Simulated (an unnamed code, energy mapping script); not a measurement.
# CrPdO2: energy mapping under PBEsol+U (3.85 eV), part 2 of 2

Aim: the exchange couplings of CrPdO2 from the energies of a few collinear orders, and the ordering temperature that they give.

PBEsol with U = 3.85 eV on Cr d, ortho-atomic projectors; plane waves, U on orthogonalised atomic orbitals unless named otherwise, collinear spin, no spin–orbit coupling.

So far. Step 4 (Compensated +− start in cell A (8 atoms)): The run ends antiferromagnetic, 1.32 meV a magnetic atom above the parallel order of its cell (energies taken at zero occupation width, not the printed F). Step 5 (Run 3 (parallel; cell B, 12 atoms)): The run ends ferromagnetic. For each magnetic atom its energy differs from the parallel run of the first cell by -1.03 meV, an error that one common reference would have brought in.

## 6. Uncompensated ++− start in cell B (12 atoms)

This order reverses 2.67 of the 6 neighbours at 2.94 Å, 4 of the 6 neighbours at 5.10 Å and 2.67 of the 6 neighbours at 6.25 Å, counted for an average magnetic atom.

input.yaml

```yaml
crystal:
  lattice:
    - [1.47205629, -2.549676286, 0.0]
    - [-1.47205629, -0.849892095, -6.01939764]
    - [5.88822516, 5.099352572, 0.0]
  atoms:
    - { symbol: Cr, position: [0.833333333, 0.5, 0.666666667], spin: 3.0 }
    - { symbol: Cr, position: [0.5, 0.5, 0.0], spin: 3.0 }
    - { symbol: Cr, position: [0.166666667, 0.5, 0.333333333], spin: -3.0 }
    - { symbol: Pd, position: [0.0, 0.0, 0.0] }
    - { symbol: Pd, position: [0.666666667, 0.0, 0.333333333] }
    - { symbol: Pd, position: [0.333333333, 0.0, 0.666666667] }
    - { symbol: O, position: [0.703775303, 0.33397773, 0.407550607] }
    - { symbol: O, position: [0.37044197, 0.33397773, 0.74088394] }
    - { symbol: O, position: [0.037108637, 0.33397773, 0.074217273] }
    - { symbol: O, position: [0.962891363, 0.66602227, 0.925782727] }
    - { symbol: O, position: [0.62955803, 0.66602227, 0.25911606] }
    - { symbol: O, position: [0.296224697, 0.66602227, 0.592449393] }
magnetization:
  spin_polarized: true
kpoints:
  mp_grid: { grid: [13, 7, 13] }
hamiltonian:
  xc: pbesol
  hubbard:
    sites:
      - { species: Cr, l: d, u_eff: 3.85 }
      - { site: 0, l: d, u_eff: 3.85, starting_ns: [{ spin: up, occupation_matrix: cr1_major }, { spin: down, occupation_matrix: cr1_minor }] }
      - { site: 1, l: d, u_eff: 3.85, starting_ns: [{ spin: up, occupation_matrix: cr1_major }, { spin: down, occupation_matrix: cr1_minor }] }
      - { site: 2, l: d, u_eff: 3.85, starting_ns: [{ spin: up, occupation_matrix: cr1_minor }, { spin: down, occupation_matrix: cr1_major }] }
    projectors: ortho-atomic
    occupation_matrices:
      cr1_major:
        matrix:
          - [0.982, 0.0, 0.0, 0.0, 0.0]
          - [0.0, 0.576, 0.0, 0.0, -0.3]
          - [0.0, 0.0, 0.576, -0.3, 0.0]
          - [0.0, 0.0, -0.3, 0.759, 0.0]
          - [0.0, -0.3, 0.0, 0.0, 0.759]
      cr1_minor:
        matrix:
          - [0.075, 0.0, 0.0, 0.0, 0.0]
          - [0.0, 0.178, 0.0, 0.0, 0.073]
          - [0.0, 0.0, 0.178, 0.073, 0.0]
          - [0.0, 0.0, 0.073, 0.144, 0.0]
          - [0.0, 0.073, 0.0, 0.0, 0.144]
scf:
  occupations: { method: fermi_dirac, width: 0.05 }
output:
  eigenvalues: true
```

Run with:

```bash
dft run input.yaml --threads 4 --pin off --max-ram 8192MiB --backend cpu --events-out ev --progress --plain --runs-dir out
```

Numbers of over 12 decimals in the logs are rounded to 6 here.

Log:

```text
[...]
Crystal: 12 atoms, lattice volume = 135.554 Å³
Basis set: ecut = 420 eV, 2647 PW (Γ)
Bands: 85, of which v1, the nominal top of the filled ones, is band 66 counted from 1 (65 counted from 0)
Symmetry: 4 space group operations
[...]
k-points: 322 of 1183
[...]
Starting moments: Σ|m| = 9 μB on 3 of 12 sites
[...]
k-point 1 ↑: bands = [... 62 lower, 12.2429, 12.2875, 12.3770, 12.4120, 12.4640, 12.6865, 13.0674, 15.1737, ... 15 higher]
  k-point 2 ↑: bands = [... 62 lower, 12.0973, 12.2581, 12.2605, 12.2897, 12.4502, 12.8063, 13.3891, 15.2440, ... 15 higher]
  k-point 321 ↓: bands = [... 62 lower, 12.9852, 13.8814, 14.0542, 14.1307, 15.9792, 16.2743, 16.6084, 16.9712, ... 15 higher]
Occupation matrices written to <dir>
[key lines of the parts left out:]
SCF converged after 16 iterations
Magnetization: 2.9678 μB (67.4839 up, 64.5161 down)
Free energy (F): -34126.792796 eV
Fermi energy:    13.437648 eV
```

Elapsed: 3.8 min, on 4 threads of Arm Neoverse V2, shared host; peak memory 5.1 GiB.

The run ends ferrimagnetic, 0.51 meV a magnetic atom above the parallel order of its cell (energies taken at zero occupation width, not the printed F).

## 7. Parallel start in cell C (8 atoms)

A new cell needs its own zero of energy.

input.yaml

```yaml
crystal:
  lattice:
    - [-2.94411258, 0.0, 0.0]
    - [0.0, 5.099352572, 0.0]
    - [1.47205629, -0.849892095, -6.01939764]
  atoms:
    - { symbol: Cr, position: [0.25, 0.75, 0.5], spin: 3.0 }
    - { symbol: Cr, position: [0.75, 0.25, 0.5], spin: 3.0 }
    - { symbol: Pd, position: [0.0, 0.0, 0.0] }
    - { symbol: Pd, position: [0.5, 0.5, 0.0] }
    - { symbol: O, position: [0.666988865, 0.555662955, 0.33397773] }
    - { symbol: O, position: [0.166988865, 0.055662955, 0.33397773] }
    - { symbol: O, position: [0.833011135, 0.944337045, 0.66602227] }
    - { symbol: O, position: [0.333011135, 0.444337045, 0.66602227] }
magnetization:
  spin_polarized: true
kpoints:
  mp_grid: { grid: [14, 8, 14] }
hamiltonian:
  xc: pbesol
  hubbard:
    sites:
      - { species: Cr, l: d, u_eff: 3.85 }
      - { site: 0, l: d, u_eff: 3.85, starting_ns: [{ spin: up, occupation_matrix: cr1_major }, { spin: down, occupation_matrix: cr1_minor }] }
      - { site: 1, l: d, u_eff: 3.85, starting_ns: [{ spin: up, occupation_matrix: cr1_major }, { spin: down, occupation_matrix: cr1_minor }] }
    projectors: ortho-atomic
    occupation_matrices:
      cr1_major:
        matrix:
          - [0.982, 0.0, 0.0, 0.0, 0.0]
          - [0.0, 0.576, 0.0, 0.0, -0.3]
          - [0.0, 0.0, 0.576, -0.3, 0.0]
          - [0.0, 0.0, -0.3, 0.759, 0.0]
          - [0.0, -0.3, 0.0, 0.0, 0.759]
      cr1_minor:
        matrix:
          - [0.075, 0.0, 0.0, 0.0, 0.0]
          - [0.0, 0.178, 0.0, 0.0, 0.073]
          - [0.0, 0.0, 0.178, 0.073, 0.0]
          - [0.0, 0.0, 0.073, 0.144, 0.0]
          - [0.0, 0.073, 0.0, 0.0, 0.144]
scf:
  occupations: { method: fermi_dirac, width: 0.05 }
output:
  eigenvalues: true
```

Log:

```text
[...]
Crystal: 8 atoms, lattice volume = 90.370 Å³
Basis set: ecut = 420 eV, 1759 PW (Γ)
Bands: 57, of which v1, the nominal top of the filled ones, is band 44 counted from 1 (43 counted from 0)
Symmetry: 8 space group operations
[...]
k-points: 429 of 1568
[...]
Starting moments: Σ|m| = 6 μB on 2 of 8 sites
[...]
k-point 1 ↑: bands = [... 40 lower, 11.6194, 11.7447, 11.8443, 12.2191, 12.2232, 12.3637, 13.0645, 14.2603, ... 9 higher]
  k-point 2 ↑: bands = [... 40 lower, 11.4952, 11.8629, 11.9144, 12.3097, 12.3380, 12.3418, 13.0645, 14.2409, ... 9 higher]
  k-point 428 ↓: bands = [... 40 lower, 14.0237, 14.0973, 16.0828, 16.2218, 17.1161, 17.1867, 17.6643, 17.6710, ... 9 higher]
Occupation matrices written to <dir>
[key lines of the parts left out:]
SCF converged after 19 iterations
Magnetization: 5.9168 μB (46.9584 up, 41.0416 down)
Free energy (F): -22751.199144 eV
Fermi energy:    13.467375 eV
```

Elapsed: 2.1 min, on 4 threads; peak memory 3.2 GiB; 8.2 min of CPU time.

The run ends ferromagnetic. For each magnetic atom its energy differs from the parallel run of the first cell by -2.47 meV, an error that one common reference would have brought in.

## 8. Run 6 (compensated +−; cell C, 8 atoms)

This order reverses 4 of the 6 neighbours at 2.94 Å, 4 of the 6 neighbours at 5.10 Å and 2 of the 6 neighbours at 6.25 Å, counted for an average magnetic atom.

Changes to input.yaml since step 7:

```diff
@@ -7,3 +7,3 @@
     - { symbol: Cr, position: [0.25, 0.75, 0.5], spin: 3.0 }
-    - { symbol: Cr, position: [0.75, 0.25, 0.5], spin: 3.0 }
+    - { symbol: Cr, position: [0.75, 0.25, 0.5], spin: -3.0 }
     - { symbol: Pd, position: [0.0, 0.0, 0.0] }
@@ -24,3 +24,3 @@
       - { site: 0, l: d, u_eff: 3.85, starting_ns: [{ spin: up, occupation_matrix: cr1_major }, { spin: down, occupation_matrix: cr1_minor }] }
-      - { site: 1, l: d, u_eff: 3.85, starting_ns: [{ spin: up, occupation_matrix: cr1_major }, { spin: down, occupation_matrix: cr1_minor }] }
+      - { site: 1, l: d, u_eff: 3.85, starting_ns: [{ spin: up, occupation_matrix: cr1_minor }, { spin: down, occupation_matrix: cr1_major }] }
     projectors: ortho-atomic
```

Log:

```text
[...]
Crystal: 8 atoms, lattice volume = 90.370 Å³
Basis set: ecut = 420 eV, 1759 PW (Γ)
Bands: 57, of which v1, the nominal top of the filled ones, is band 44 counted from 1 (43 counted from 0)
Symmetry: 4 space group operations
[...]
k-points: 429 of 1568
[...]
Starting moments: Σ|m| = 6 μB on 2 of 8 sites
[...]
k-point 1 ↑: bands = [... 40 lower, 12.2877, 12.2975, 12.3920, 13.0866, 14.2769, 15.7912, 16.2456, 16.3448, ... 9 higher]
  k-point 2 ↑: bands = [... 40 lower, 12.3228, 12.3955, 12.4259, 13.0866, 14.2353, 15.9305, 16.2510, 16.3602, ... 9 higher]
  k-point 428 ↓: bands = [... 40 lower, 12.2888, 13.0852, 13.0852, 14.2103, 14.2379, 15.9316, 16.2529, 16.8776, ... 9 higher]
Occupation matrices written to <dir>
[key lines of the parts left out:]
SCF converged after 14 iterations
Magnetization: 0.0000 μB (44.0000 up, 44.0000 down)
Free energy (F): -22751.198164 eV
Fermi energy:    13.521156 eV
```

The job ended after 50 s (4 threads; peak memory 2.9 GiB; 3.3 min of CPU time).

The run ends antiferromagnetic, 0.72 meV a magnetic atom above the parallel order of its cell (energies taken at zero occupation width, not the printed F).

## 9. Order 7: parallel, cell D of 8 atoms

A new cell needs its own zero of energy.

This run holds the same structure in another cell (b 5.099 → 2.944 Å, c 6.255 → 12.158 Å, α 97.8 → 83.0°, β 103.6 → 83.0°, γ 90.0 → 60.0°).

input.yaml

```yaml
crystal:
  lattice:
    - [1.47205629, -2.549676286, 0.0]
    - [2.94411258, 0.0, 0.0]
    - [1.47205629, -0.849892096, 12.03879528]
  atoms:
    - { symbol: Cr, position: [0.75, 0.75, 0.75], spin: 3.0 }
    - { symbol: Cr, position: [0.25, 0.25, 0.25], spin: 3.0 }
    - { symbol: Pd, position: [0.0, 0.0, 0.0] }
    - { symbol: Pd, position: [0.5, 0.5, 0.5] }
    - { symbol: O, position: [0.555662955, 0.555662955, 0.333011135] }
    - { symbol: O, position: [0.055662955, 0.055662955, 0.833011135] }
    - { symbol: O, position: [0.944337045, 0.944337045, 0.166988865] }
    - { symbol: O, position: [0.444337045, 0.444337045, 0.666988865] }
magnetization:
  spin_polarized: true
kpoints:
  mp_grid: { grid: [15, 15, 15] }
hamiltonian:
  xc: pbesol
  hubbard:
    sites:
      - { species: Cr, l: d, u_eff: 3.85 }
      - { site: 0, l: d, u_eff: 3.85, starting_ns: [{ spin: up, occupation_matrix: cr1_major }, { spin: down, occupation_matrix: cr1_minor }] }
      - { site: 1, l: d, u_eff: 3.85, starting_ns: [{ spin: up, occupation_matrix: cr1_major }, { spin: down, occupation_matrix: cr1_minor }] }
    projectors: ortho-atomic
    occupation_matrices:
      cr1_major:
        matrix:
          - [0.982, 0.0, 0.0, 0.0, 0.0]
          - [0.0, 0.576, 0.0, 0.0, -0.3]
          - [0.0, 0.0, 0.576, -0.3, 0.0]
          - [0.0, 0.0, -0.3, 0.759, 0.0]
          - [0.0, -0.3, 0.0, 0.0, 0.759]
      cr1_minor:
        matrix:
          - [0.075, 0.0, 0.0, 0.0, 0.0]
          - [0.0, 0.178, 0.0, 0.0, 0.073]
          - [0.0, 0.0, 0.178, 0.073, 0.0]
          - [0.0, 0.0, 0.073, 0.144, 0.0]
          - [0.0, 0.073, 0.0, 0.0, 0.144]
scf:
  occupations: { method: fermi_dirac, width: 0.05 }
output:
  eigenvalues: true
```

Log:

```text
[...]
Crystal: 8 atoms, lattice volume = 90.370 Å³
Basis set: ecut = 420 eV, 1757 PW (Γ)
Bands: 57, of which v1, the nominal top of the filled ones, is band 44 counted from 1 (43 counted from 0)
Symmetry: 24 space group operations
[...]
k-points: 344 of 3375
[...]
Starting moments: Σ|m| = 6 μB on 2 of 8 sites
[...]
k-point 1 ↑: bands = [... 40 lower, 11.2421, 11.2421, 11.7074, 12.1612, 12.1917, 12.1917, 12.8850, 12.8850, ... 9 higher]
  k-point 2 ↑: bands = [... 40 lower, 11.2421, 11.2421, 11.7410, 12.1575, 12.2219, 12.2219, 12.8657, 12.8657, ... 9 higher]
  k-point 343 ↓: bands = [... 40 lower, 13.8903, 13.8904, 17.1193, 17.1194, 17.4472, 17.4472, 17.5161, 17.5162, ... 9 higher]
Occupation matrices written to <dir>
[key lines of the parts left out:]
SCF converged after 19 iterations
Magnetization: 5.8603 μB (46.9302 up, 41.0698 down)
Free energy (F): -22751.189398 eV
Fermi energy:    13.446432 eV
```

Run time: 1.7 min. Hardware: 4 threads; peak memory 2.7 GiB.

The run ends ferromagnetic. For each magnetic atom its energy differs from the parallel run of the first cell by 3.94 meV, an error that one common reference would have brought in.

## 10. Compensated +− start in cell D (8 atoms)

This order reverses 0 of the 6 neighbours at 2.94 Å, 0 of the 6 neighbours at 5.10 Å and 6 of the 6 neighbours at 6.25 Å, counted for an average magnetic atom.

Changes to input.yaml since step 9:

```diff
@@ -7,3 +7,3 @@
     - { symbol: Cr, position: [0.75, 0.75, 0.75], spin: 3.0 }
-    - { symbol: Cr, position: [0.25, 0.25, 0.25], spin: 3.0 }
+    - { symbol: Cr, position: [0.25, 0.25, 0.25], spin: -3.0 }
     - { symbol: Pd, position: [0.0, 0.0, 0.0] }
@@ -24,3 +24,3 @@
       - { site: 0, l: d, u_eff: 3.85, starting_ns: [{ spin: up, occupation_matrix: cr1_major }, { spin: down, occupation_matrix: cr1_minor }] }
-      - { site: 1, l: d, u_eff: 3.85, starting_ns: [{ spin: up, occupation_matrix: cr1_major }, { spin: down, occupation_matrix: cr1_minor }] }
+      - { site: 1, l: d, u_eff: 3.85, starting_ns: [{ spin: up, occupation_matrix: cr1_minor }, { spin: down, occupation_matrix: cr1_major }] }
     projectors: ortho-atomic
```

Log:

```text
[...]
Crystal: 8 atoms, lattice volume = 90.370 Å³
Basis set: ecut = 420 eV, 1757 PW (Γ)
Bands: 57, of which v1, the nominal top of the filled ones, is band 44 counted from 1 (43 counted from 0)
Symmetry: 12 space group operations
[...]
k-points: 344 of 3375
[...]
Starting moments: Σ|m| = 6 μB on 2 of 8 sites
[...]
k-point 1 ↑: bands = [... 40 lower, 11.9240, 12.2195, 12.2195, 12.8745, 12.8745, 15.9607, 16.6534, 16.6534, ... 9 higher]
  k-point 2 ↑: bands = [... 40 lower, 11.9390, 12.2482, 12.2482, 12.8567, 12.8567, 15.9935, 16.6548, 16.6548, ... 9 higher]
  k-point 343 ↓: bands = [... 40 lower, 11.9705, 12.0407, 12.1679, 14.0167, 14.0173, 16.2249, 16.2326, 17.1206, ... 9 higher]
Occupation matrices written to <dir>
[key lines of the parts left out:]
SCF converged after 13 iterations
Magnetization: 0.0000 μB (44.0000 up, 44.0000 down)
Free energy (F): -22751.188943 eV
Fermi energy:    13.435386 eV
```

Wall time 37 s (4 threads); peak memory 2.4 GiB; 2.4 min of CPU time.

The run ends antiferromagnetic, 0.50 meV a magnetic atom above the parallel order of its cell (energies taken at zero occupation width, not the printed F).

## 11. The fit

Each energy difference is a sum of couplings weighted by the pairs that the order reverses. A few near shells are fitted to the differences by least squares. Energies are those extrapolated to zero occupation width, not the free energies F.

The orders that converged (zero: parallel moments in the same cell):

| order | atoms | energy (meV a magnetic atom) | moments (μB) | moments kept as typed | opposed neighbours at 2.94, 5.10, 6.25 Å |
| --- | --- | --- | --- | --- | --- |
| parallel in cell A | 8 | 0.00 | 2.46 | yes | 0, 0, 0 |
| compensated +− in cell A | 8 | 1.32 | 2.42 | yes | 4, 4, 4 |
| parallel in cell B | 12 | 0.00 | 2.46 | yes | 0, 0, 0 |
| uncompensated ++− in cell B | 12 | 0.51 | 2.42 to 2.44 | yes | 2.67, 4, 2.67 |
| parallel in cell C | 8 | 0.00 | 2.46 | yes | 0, 0, 0 |
| compensated +− in cell C | 8 | 0.72 | 2.42 | yes | 4, 4, 2 |
| parallel in cell D | 8 | 0.00 | 2.46 | yes | 0, 0, 0 |
| compensated +− in cell D | 8 | 0.50 | 2.45 | yes | 0, 0, 6 |

The Heisenberg fit (each pair counts twice, positive J is ferromagnetic):

| pair | distance (Å) | neighbours | J (meV) |
| --- | --- | --- | --- |
| Cr–Cr | 2.94 | 6 | 0.180 |
| Cr–Cr | 5.10 | 6 | -0.0880 |
| Cr–Cr | 6.25 | 6 | 0.0477 |

These orders cannot tell some unfitted shells from fitted ones: the value at 2.94 Å holds J(2.94) − 2 J(5.89) − 2 J(7.51) + 2 J(7.79), the value at 5.10 Å holds J(5.10) + 2 J(5.89) + 2 J(7.51) and the value at 6.25 Å holds J(6.25) + 2 J(7.51); other unfitted shells add to the values wholly or in part. No temperature is drawn.

Adding the shell at 6.91 Å gives 0.21, -0.11, 0.069 and -0.027 meV, an exact solve that tests nothing.

Limits of this fit: it misses the energies by up to 0.20 meV, so no temperature is drawn; the parallel runs differ by 6.4 meV between cells, so mesh or basis is not converged.

## 12. Beside the first set of runs

The first set of orders, under PBEsol+U (1.16 eV), took 60 min of CPU time summed over its finished orders (seed run apart), these 58 min.

| quantity | this set | first set |
| --- | --- | --- |
| J at 2.94 Å, meV | 0.180 | -3.20 |
| J at 5.10 Å, meV | -0.0880 | -0.170 |
| J at 6.25 Å, meV | 0.0477 | -0.493 |

The coupling that led in the first set goes from -3.20 to 0.180 meV.

## 13. What came out

| Quantity | Value |
| --- | --- |
| lowest order tried | parallel |
| largest fitted value (a combination of shells), Cr–Cr at 2.94 Å | 0.180 meV |

In words: Of the orders tried, CrPdO2 prefers parallel moments under PBEsol+U (3.85 eV). The margin is only 0.50 meV a magnetic atom, within reach of the numerical errors of such runs. The coupling at 2.94 Å is -0.056 times that of the first set, at 0.97 times the CPU time. The largest fitted value is 0.18 meV, at 2.94 Å. It is a combination of shells that these orders cannot split, so neither its size nor its sign can be laid on that pair alone. The orders also reverse pairs at 5.89 and 6.91 Å, which are not fitted, so the fitted values hold their part too. With 4 differences for 3 couplings the fit misses by 0.20 meV at most, which is not small: farther shells, terms beyond the Heisenberg form or the mesh can cause that. In the fitted orders moments change by up to 1.4 % against the parallel run of the same cell, so their size stays put. Every order is gapless on its mesh at this level. In a metal exchange reaches farther, and a short model of fixed moments is less apt; where the compound is in fact an insulator, these couplings come from a wrongly metallic state. With a near shell that the orders cannot separate, no temperature is given. The fit is in doubt: the parallel runs differ by 6.4 meV between cells, so mesh or basis is not converged. The couplings are then rough, the small ones most of all.

[Logs and program files are shortened in this print: banners, set-up blocks, solver, clock and traceback lines can be left out without a mark of their own.]

[Logs are printed without paths, hosts, clocks, repeated set-up lines and the standing remarks that a program may print on its own settings, such as how far it seeks lower states.]

[Hosts, paths, dates, database ids (printed as entryN), source tags and the programs' standing remarks are cut or masked in the printed files.]

[Where a cell is said to come from a database of computed structures, the database is the Materials Project.]
